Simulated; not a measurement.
# BaSnF6 (R-3): Ba_Sn, q = −2

Aim: the structure, spin and electronic states of Ba_Sn in BaSnF6 (R-3) with charge −2. The model is a cell of 64 host atoms with 1 Sn taken out and 1 Ba put in.

Method: plane-wave PAW DFT, PBEsol; relaxation and single points of a defect supercell at fixed charge in a uniform background.

**1. The starting structure**

The cell holds 64 atoms: 9 Ba, 7 Sn and 48 F. Cell: a = 9.874 Å, b = 9.874 Å, c = 9.874 Å, α = 97.5°, β = 97.5°, γ = 97.5°. It derives from BaSnF6 (space group R-3). Nearest the centre at fractional (0.750, 0.750, 0.750): Ba58 at 0.00 Å, F61 at 1.98 Å, F63 at 1.98 Å, F62 at 1.98 Å, F59 at 1.98 Å, F60 at 1.98 Å, F64 at 1.98 Å, F52 at 3.65 Å. The cell carries charge −2.

Structure file:

```xyz
64
Lattice="7.4210 4.2845 4.9054 -7.4210 4.2845 4.9054 0.0000 -8.5691 4.9054" Properties=species:S:1:pos:R:3 pbc="T T T"
Ba    0.0000    0.0000    0.0000
Sn    0.0000    0.0000    3.6791
F     0.3280   -1.5173    2.4463
F     1.1500    1.0427    2.4463
F     1.4780   -0.4746    4.9118
F    -1.1500   -1.0427    4.9118
F    -0.3280    1.5173    4.9118
F    -1.4780    0.4746    2.4463
Ba    0.0000   -4.2845    2.4527
Sn    0.0000   -4.2845    6.1318
F     0.3280   -5.8018    4.8990
F     1.1500   -3.2418    4.8990
F     1.4780   -4.7591    7.3646
F    -1.1500   -5.3272    7.3646
F    -0.3280   -2.7673    7.3646
F    -1.4780   -3.8100    4.8990
Ba   -3.7105    2.1423    2.4527
Sn   -3.7105    2.1423    6.1318
F    -3.3825    0.6250    4.8990
F    -2.5605    3.1850    4.8990
F    -2.2325    1.6677    7.3646
F    -4.8605    1.0996    7.3646
F    -4.0385    3.6596    7.3646
F    -5.1885    2.6168    4.8990
Ba   -3.7105   -2.1423    4.9054
Sn   -3.7105   -2.1423    8.5845
F    -3.3825   -3.6596    7.3518
F    -2.5605   -1.0996    7.3518
F    -2.2325   -2.6168    9.8173
F    -4.8605   -3.1850    9.8173
F    -4.0385   -0.6250    9.8173
F    -5.1885   -1.6677    7.3518
Ba    3.7105    2.1423    2.4527
Sn    3.7105    2.1423    6.1318
F     4.0385    0.6250    4.8990
F     4.8605    3.1850    4.8990
F     5.1885    1.6677    7.3646
F     2.5605    1.0996    7.3646
F     3.3825    3.6596    7.3646
F     2.2325    2.6168    4.8990
Ba    3.7105   -2.1423    4.9054
Sn    3.7105   -2.1423    8.5845
F     4.0385   -3.6596    7.3518
F     4.8605   -1.0996    7.3518
F     5.1885   -2.6168    9.8173
F     2.5605   -3.1850    9.8173
F     3.3825   -0.6250    9.8173
F     2.2325   -1.6677    7.3518
Ba    0.0000    4.2845    4.9054
Sn    0.0000    4.2845    8.5845
F     0.3280    2.7673    7.3518
F     1.1500    5.3272    7.3518
F     1.4780    3.8100    9.8173
F    -1.1500    3.2418    9.8173
F    -0.3280    5.8018    9.8173
F    -1.4780    4.7591    7.3518
Ba    0.0000    0.0000    7.3582
Ba    0.0000    0.0000   11.0372
F     0.3280   -1.5173    9.8045
F     1.1500    1.0427    9.8045
F     1.4780   -0.4746   12.2700
F    -1.1500   -1.0427   12.2700
F    -0.3280    1.5173   12.2700
F    -1.4780    0.4746    9.8045
```

The host's dielectric constants go in as inputs: (2.44, 2.44, 2.55) for the electrons alone, (10.54, 10.54, 10.08) with the ions, from a response run on this crystal (DFPT, PBEsol) at that run's own cell.

The cell's shortest repeat is 9.9 Å.

**2. Relaxation, PBEsol**

Random displacements of about 0.05 Å break the site symmetry at the start, so that the relaxation can reach a distorted minimum if there is one. Forces are taken at one point at (¼, ¼, ¼). The cell holds 2 electrons more than the neutral one, with a uniform background that keeps it neutral on the whole.

Contents of qm2.relax/input.yaml:

```yaml
crystal:
  lattice:
    - [3.71051528, 2.14226698, 2.45272063]
    - [-3.71051528, 2.14226698, 2.45272063]
    - [0.0, -4.28453401, 2.45272058]
  atoms:
    - { symbol: Ba, position: [0.0, 0.0, 0.0] }
    - { symbol: Sn, position: [0.5, 0.5, 0.5] }
    - { symbol: F, position: [0.25862019, 0.17021854, 0.56854978] }
    - { symbol: F, position: [0.56854978, 0.25862019, 0.17021854] }
    - { symbol: F, position: [0.82978146, 0.43145022, 0.74137981] }
    - { symbol: F, position: [0.43145022, 0.74137981, 0.82978146] }
    - { symbol: F, position: [0.74137981, 0.82978146, 0.43145022] }
    - { symbol: F, position: [0.17021854, 0.56854978, 0.25862019] }
  supercell: [2, 2, 2]
  defects: [{ substitution: { at: 57, symbol: Ba } }]
total_charge: -2
basis:
  ecutwfc: 420
  xc_grid: 2
hamiltonian:
  xc: pbesol
kpoints:
  mp_grid: { grid: [1, 1, 1], shift: [0.25, 0.25, 0.25] }
scf:
  occupations: { method: fixed }
  max_iter: 100
output:
  forces: true
  charged_corrections:
    epsilon: [2.44, 2.44, 2.55]
    static_epsilon: [10.54, 10.54, 10.08]
relax:
  f_tol: 0.02
  max_steps: 80
  random_displacement: { amplitude: 0.05, seed: 6409 }
checkpoint:
  write: "../qm2.relax.run"
  compress: false
  write_wavefunctions: true
  write_every: 100000
```

The run is started by

```sh
> dft run input.yaml --threads 4 --pin off --max-ram 7536MiB --backend cpu --events-out ev --progress --plain --runs-dir out
```

Numbers of over 12 decimals in the logs are rounded to 6 here.

Log:

```text
[... repeated set-up lines and file paths are left out, and long positions are rounded to six places ...]
Engine: dft, aarch64-unknown-linux-gnu
Pseudopotentials: kind: paw
Pseudopotential: Ba, paw, valence charge 10, recommended cutoff 420 eV (normal), Ba.paw
Pseudopotential: Sn, paw, valence charge 14, recommended cutoff 420 eV (normal), Sn.paw
Pseudopotential: F, paw, valence charge 7, recommended cutoff 420 eV (normal), F.paw
Functional definition: PBEsol
  exchange = pbesol_x
  correlation = pbesol_c
Crystal: 64 atoms, lattice volume = 935.830 Å³
Basis set: ecut = 420 eV, 18341 PW (Γ), exchange–correlation on 144×144×144 points (8 copies of the dense FFT grid, shifted against one another)
Bands: 327, of which v1, the nominal top of the filled ones, is band 263 counted from 1 (262 counted from 0)
Symmetry: 1 space group operations
k-points: 1
Non-local potential: Ba, projectors of the file, l = 0: 3, l = 1: 2, l = 2: 2, l = 3: 2
Non-local potential: Sn, projectors of the file, l = 0: 2, l = 1: 2, l = 2: 2, l = 3: 2
Non-local potential: F, projectors of the file, l = 0: 2, l = 1: 2, l = 2: 1
PAW form: soft (Blöchl's): semilocal exchange-correlation on the pseudo side does not see the compensation charge
PAW frozen core: Ba, regenerated for the run's functional, and the local potential with it (the file was generated under x = pbe(κ = 0.804, μ = 0.219515), c = pbe(β = 0.066725))
PAW frozen core: Sn, regenerated for the run's functional, and the local potential with it (the file was generated under x = pbe(κ = 0.804, μ = 0.219515), c = pbe(β = 0.066725))
PAW frozen core: F, regenerated for the run's functional, and the local potential with it (the file was generated under x = pbe(κ = 0.804, μ = 0.219515), c = pbe(β = 0.066725))
PAW one-centre angular grid: Ba, 194 points (default); XC on 64 Gauss nodes
PAW one-centre angular grid: Sn, 590 points (default); XC on 64 Gauss nodes
PAW one-centre angular grid: F, 110 points (default); XC on 64 Gauss nodes
Initial density: superposition of atomic densities (neutral atoms scaled as one to the charged cell's electrons: chi_scale 0, normalization atom), corrected by the library's trained network
Initial wavefunctions: pseudopotential atomic-orbital guess
Functional: x = pbesol(κ = 0.804, μ = 0.123457), c = pbesol(β = 0.046)
SCF iter   1: F=—  HF=-132875.134277 eV  |F-HF|=—  |Δ(HF+E_count)|=         —  Δρ=3.15e-2  dr2=1.17e1  ethr=1.77e-3  ⟨swp⟩=5.0  Hψ=1325  notcnv=0  defer=62
preconditioner: auto → Resta (q_TF=auto, 2.479 Å⁻¹)  ε∞=3.4  [insulator: Δε(μ)=2.796 eV  Ē_g=18.131 eV  n_scr=224 (ndim 8)  ℏωp=27.8 eV  f_vac=0.062  ε∞_Penn≈3.4]
SCF iter   2: F=—  HF=-132871.709333 eV  |F-HF|=—  |Δ(HF+E_count)|=    3.42e0  Δρ=9.97e-3  dr2=1.87e0  ethr=1.77e-3  ⟨swp⟩=2.0  Hψ=505  notcnv=0  defer=57
SCF iter   3: F=—  HF=-132871.309224 eV  |F-HF|=—  |Δ(HF+E_count)|=   4.00e-1  Δρ=1.02e-2  dr2=1.50e0  ethr=3.55e-4  ⟨swp⟩=3.0  Hψ=527  notcnv=0  defer=61
SCF iter   4: F=—  HF=-132871.295835 eV  |F-HF|=—  |Δ(HF+E_count)|=   1.34e-2  Δρ=5.22e-3  dr2=6.52e-1  ethr=2.85e-4  ⟨swp⟩=2.0  Hψ=492  notcnv=0  defer=62
SCF iter   5: F=—  HF=-132871.233713 eV  |F-HF|=—  |Δ(HF+E_count)|=   6.21e-2  Δρ=2.70e-3  dr2=2.50e-1  ethr=1.24e-4  ⟨swp⟩=2.0  Hψ=286  notcnv=0  defer=57
SCF iter   6: F=—  HF=-132871.207069 eV  |F-HF|=—  |Δ(HF+E_count)|=   2.66e-2  Δρ=1.08e-3  dr2=1.46e-2  ethr=4.75e-5  ⟨swp⟩=2.0  Hψ=353  notcnv=0  defer=62
SCF iter   7: F=—  HF=-132871.206612 eV  |F-HF|=—  |Δ(HF+E_count)|=   4.57e-4  Δρ=3.66e-4  dr2=3.58e-3  ethr=2.78e-6  ⟨swp⟩=2.0  Hψ=443  notcnv=0  defer=59
SCF iter   8: F=—  HF=-132871.207199 eV  |F-HF|=—  |Δ(HF+E_count)|=   5.87e-4  Δρ=2.64e-4  dr2=1.80e-3  ethr=6.81e-7  ⟨swp⟩=2.0  Hψ=290  notcnv=0  defer=57
SCF iter   9: F=—  HF=-132871.207087 eV  |F-HF|=—  |Δ(HF+E_count)|=   1.12e-4  Δρ=9.60e-5  dr2=2.40e-4  ethr=3.41e-7  ⟨swp⟩=2.0  Hψ=285  notcnv=0  defer=57
SCF iter  10: F=-132871.207074 eV  HF=-132871.207080 eV  |F-HF|=5.26e-6  |Δ(HF+E_count)|=   7.52e-6  Δρ=2.69e-5  dr2=8.43e-6  ethr=1.90e-9  ⟨swp⟩=3.0  Hψ=1141  notcnv=0
SCF 1 converged in 10 iterations: F = -132871.207074 eV  dr2 = 8.43e-6
  greatest PAW one-centre occupation: 0.998 electrons in one spin orbital (limit 2), on the Sn atom at site 33 (counted from 0), in its partial waves of l = 2
relax step   1: F+E_penalty+E_count = -132871.20707438 eV  Δ(F+E_penalty+E_count) = +0.000e0 eV  max|allowed force component| = 8.339e0 eV/Å  Δτ_max = 0.0000 Å  (10 SCF iters, dr2 threshold 1.00e-5 eV, accepted)
[... the SCF cycles and remarks between the steps are left out from here to the last step ...]
relax step   2: F+E_penalty+E_count = -132880.01124397 eV  Δ(F+E_penalty+E_count) = -8.804e0 eV  max|allowed force component| = 3.891e0 eV/Å  Δτ_max = 0.1987 Å  (7 SCF iters, dr2 threshold 1.00e-4 eV, accepted)
relax step   3: F+E_penalty+E_count = -132883.46492179 eV  Δ(F+E_penalty+E_count) = -3.454e0 eV  max|allowed force component| = 9.068e-1 eV/Å  Δτ_max = 0.1958 Å  (6 SCF iters, dr2 threshold 1.00e-4 eV, accepted)
relax step   4: F+E_penalty+E_count = -132884.22210474 eV  Δ(F+E_penalty+E_count) = -7.572e-1 eV  max|allowed force component| = 2.221e-1 eV/Å  Δτ_max = 0.2000 Å  (6 SCF iters, dr2 threshold 5.14e-5 eV, accepted)
relax step   5: F+E_penalty+E_count = -132884.36334533 eV  Δ(F+E_penalty+E_count) = -1.412e-1 eV  max|allowed force component| = 1.040e-1 eV/Å  Δτ_max = 0.2000 Å  (7 SCF iters, dr2 threshold 3.08e-6 eV, accepted)
relax step   6: F+E_penalty+E_count = -132884.39495259 eV  Δ(F+E_penalty+E_count) = -3.161e-2 eV  max|allowed force component| = 5.858e-2 eV/Å  Δτ_max = 0.0333 Å  (7 SCF iters, dr2 threshold 6.76e-7 eV, accepted)
relax step   7: F+E_penalty+E_count = -132884.39586206 eV  Δ(F+E_penalty+E_count) = -9.095e-4 eV  max|allowed force component| = 9.038e-3 eV/Å  Δτ_max = 0.0086 Å  (5 SCF iters, dr2 threshold 7.52e-7 eV, accepted)
iter 1 solved again at ethr=8.96e-11 eV; its pass at ethr=3.10e-3 eV (dr2=4.71e-7 eV) is discarded
SCF iter   1: F=—  HF=-132884.395912 eV  |F-HF|=—  |Δ(HF+E_count)|=         —  Δρ=7.05e-6  dr2=4.72e-7  ethr=8.96e-11  ⟨swp⟩=1.0  Hψ=803  notcnv=0  defer=57
SCF iter   2: F=—  HF=-132884.395862 eV  |F-HF|=—  |Δ(HF+E_count)|=   4.96e-5  Δρ=3.41e-6  dr2=1.66e-7  ethr=8.96e-11  ⟨swp⟩=2.0  Hψ=527  notcnv=0  defer=57
SCF iter   3: F=-132884.395862 eV  HF=-132884.395862 eV  |F-HF|=3.99e-9  |Δ(HF+E_count)|=   4.97e-8  Δρ=2.36e-6  dr2=5.03e-8  ethr=1.90e-11  ⟨swp⟩=4.0  Hψ=1000  notcnv=0
SCF 8 converged in 3 iterations: F = -132884.395862 eV  dr2 = 5.03e-8
relax step   8: F+E_penalty+E_count = -132884.39586217 eV  Δ(F+E_penalty+E_count) = -1.056e-7 eV  max|allowed force component| = 8.850e-3 eV/Å  Δτ_max = 0.0000 Å  (3 SCF iters, accepted)
NSCF: frozen V_eff on 1 k-points
the band table was solved once a step of the walk had ended and its energy, with any forces and stress, was formed, with the checks that follow a solve (1468 applications of the Hamiltonian). They found nothing against the state; [...]
SCF converged after 3 iterations
Free energy (F): -132884.395862 eV
Harris-Foulkes:  -132884.395862 eV  (|F-HF|=3.99e-9)
Internal energy: -132884.395862 eV  (E = F + TS)
E sigma→0 (E₀):  -132884.395862 eV
Fermi energy:    4.650065 eV
--- Per-component energies (eV) ---
  E_band       = -2619.865273
  E_kinetic    = 12769.797664
  E_local      = -39307.764701  (includes V_loc(G=0)·N_el)
  E_nonlocal   = 3879.986787
  E_hartree    = 16462.751680
  E_xc         = -7927.694319
  E_vxc        = -6769.163924  (∫ρ·V_xc dr)
  E_paw        = -84108.752256  (= ΣΔE_a)
  E_vpaw       = -6118.325463  (= ΣTr[D̂ρ^β])
  E_aug_tail   = 0.097378  (compensation charges beyond the density's cutoff)
  E_ewald      = -34658.212119
  E_core_change = 5.394023  (= ΣΔE_core)
  E_smearing   = -0.000000  (= −TS)
  E_closure    = -0.000000  (closes the sum)
  E_deformation_potential = -29.345954  (in the stress; not in F)
  Σ components = -132884.395862   (vs F -132884.395862, Δ=0.00e0)
--- Forces (eV/Å), atoms counted from 1 ---
  atom   1  Ba     0.00099461    -0.00000285     0.00763319
  atom   2  Sn     0.00075529    -0.00073249     0.00009832
  [... 29 atoms left out ...]
  atom  32  F      0.00001013    -0.00053207    -0.00049344
  [... 10 atoms left out ...]
  atom  43  F      0.00059129     0.00062582    -0.00058564
  [... 8 atoms left out ...]
  atom  52  F     -0.00050210     0.00014249    -0.00103524
  [... 5 atoms left out ...]
  atom  58  Ba    -0.00092088     0.00018631    -0.00042346
  atom  59  F      0.00116758    -0.00498058    -0.00017526
  atom  60  F      0.00213426     0.00244700    -0.00060134
  atom  61  F      0.00355653    -0.00119558     0.00167936
  atom  62  F     -0.00358093    -0.00249521     0.00036577
  atom  63  F     -0.00074376     0.00593446     0.00062838
  atom  64  F     -0.00394037     0.00093842    -0.00112191
  max |Σ_I F_I| component: 3.33e-5 eV/Å
--- Charged-cell corrections in eV (Makov–Payne, q = -2.000 e, ε = [10.540, 10.540, 10.080]) ---
  F (periodic)     = -132884.395862  (uncorrected; the corrections below are reported, never added to it)
  E_corr1          = +0.806604  (monopole, q²α_M/2ε̄L, of the cell on which ε is isotropic)
  F Makov-Payne    = -132883.589258  (F + E_corr1; no measured alignment; for a localised charge, not one spread in a band: unchecked)
  no potential alignment in this run, which stands beside a crystal: run the host's input off dft write-host-input, and read the two finished runs by dft place-levels (neither reads a slab, a wire or a sheet, whose cell leaves a vacuum)
--- Band table (eV) ---
  k-point 0: bands = ["-19.5832", "-19.5677", "-19.5673", "-19.5396", [... 319 left out ...] "14.9358", "14.9361", "15.0263", "15.1972"]
--- Relaxed structure (8 steps of the walk, 8 accepted, 0 SCFs on fresh bases) ---
  F+E_penalty+E_count = -132884.39586217 eV   max|allowed force component| = 8.850e-3 eV/Å
  atoms:
    - { symbol: Ba, position: [-0.004752, -0.004585, -0.004661] }
    - { symbol: Sn, position: [0.249837, 0.249907, 0.249873] }
    [... 29 atoms left out ...]
    - { symbol: F, position: [0.079257, 0.786060, 0.637720] }
    [... 10 atoms left out ...]
    - { symbol: F, position: [0.637588, 0.079535, 0.786111] }
    [... 8 atoms left out ...]
    - { symbol: F, position: [0.786013, 0.637789, 0.079323] }
    [... 5 atoms left out ...]
    - { symbol: Ba, position: [0.749932, 0.749685, 0.749998] }
    - { symbol: F, position: [0.596948, 0.537201, 0.773445] }
    - { symbol: F, position: [0.773473, 0.597231, 0.537170] }
    - { symbol: F, position: [0.962603, 0.726156, 0.902619] }
    - { symbol: F, position: [0.726192, 0.902608, 0.962474] }
    - { symbol: F, position: [0.902414, 0.962450, 0.726289] }
    - { symbol: F, position: [0.537367, 0.773584, 0.597240] }
```

Elapsed: 1.7 min, on 4 threads of Arm Neoverse V2, shared host; peak memory 2 GiB.

Relaxation path:

| step | energy less that of the first step (eV) | largest force component (eV/Å) |
| --- | --- | --- |
| 1 | 0.0000 | 8.3391 |
| 2 | -8.8042 | 3.8908 |
| 3 | -12.2578 | 0.9068 |
| 4 | -13.0150 | 0.2221 |
| 5 | -13.1563 | 0.1040 |
| 6 | -13.1879 | 0.0586 |
| 7 | -13.1888 | 0.0090 |
| 8 | -13.1888 | 0.0089 |

The atoms that moved most (Å, from the sites as typed, ahead of the random displacement, the mean shift of all atoms taken out):

```
atom      dx      dy      dz  length
 F61   0.278  -0.025   0.444   0.524
 F59   0.116  -0.251  -0.445   0.524
 F60   0.159   0.227  -0.443   0.523
 F62  -0.158  -0.226   0.443   0.522
 F63  -0.117   0.249   0.443   0.521
 F64  -0.274   0.024  -0.442   0.521
 F15  -0.161   0.081  -0.230   0.292
 F24  -0.150  -0.098   0.230   0.292
```

The largest force component ends at 0.0089 eV/Å, within the tolerance of 0.02 eV/Å. The energy fell by 13.19 eV, counted from the randomly displaced start.

Neighbours of Ba58 at the end:

| atom | distance (Å) |
| --- | --- |
| F61 | 2.476 |
| F59 | 2.476 |
| F60 | 2.476 |
| F63 | 2.477 |
| F62 | 2.477 |
| F64 | 2.477 |
| F47 | 3.557 |
| F52 | 3.557 |
| F32 | 3.559 |
| F29 | 3.562 |
| F54 | 3.564 |
| F43 | 3.564 |
| Ba1 | 3.612 |
| Ba57 | 3.612 |

(Continued in part 2 of 2.)

[Logs are printed without paths, hosts, clocks, repeated set-up lines and the standing remarks that a program may print on its own settings, such as how far it seeks lower states.]

[Hosts, paths, dates, database ids (printed as entryN), source tags and the programs' standing remarks are cut or masked in the printed files.]

[A defect's name tells the site on which it was built; relaxed atoms can leave that site.]

[For some hosts the program warned that the k-mesh of the response run may be too coarse for force constants and the static dielectric constant; such warnings are not shown here.]
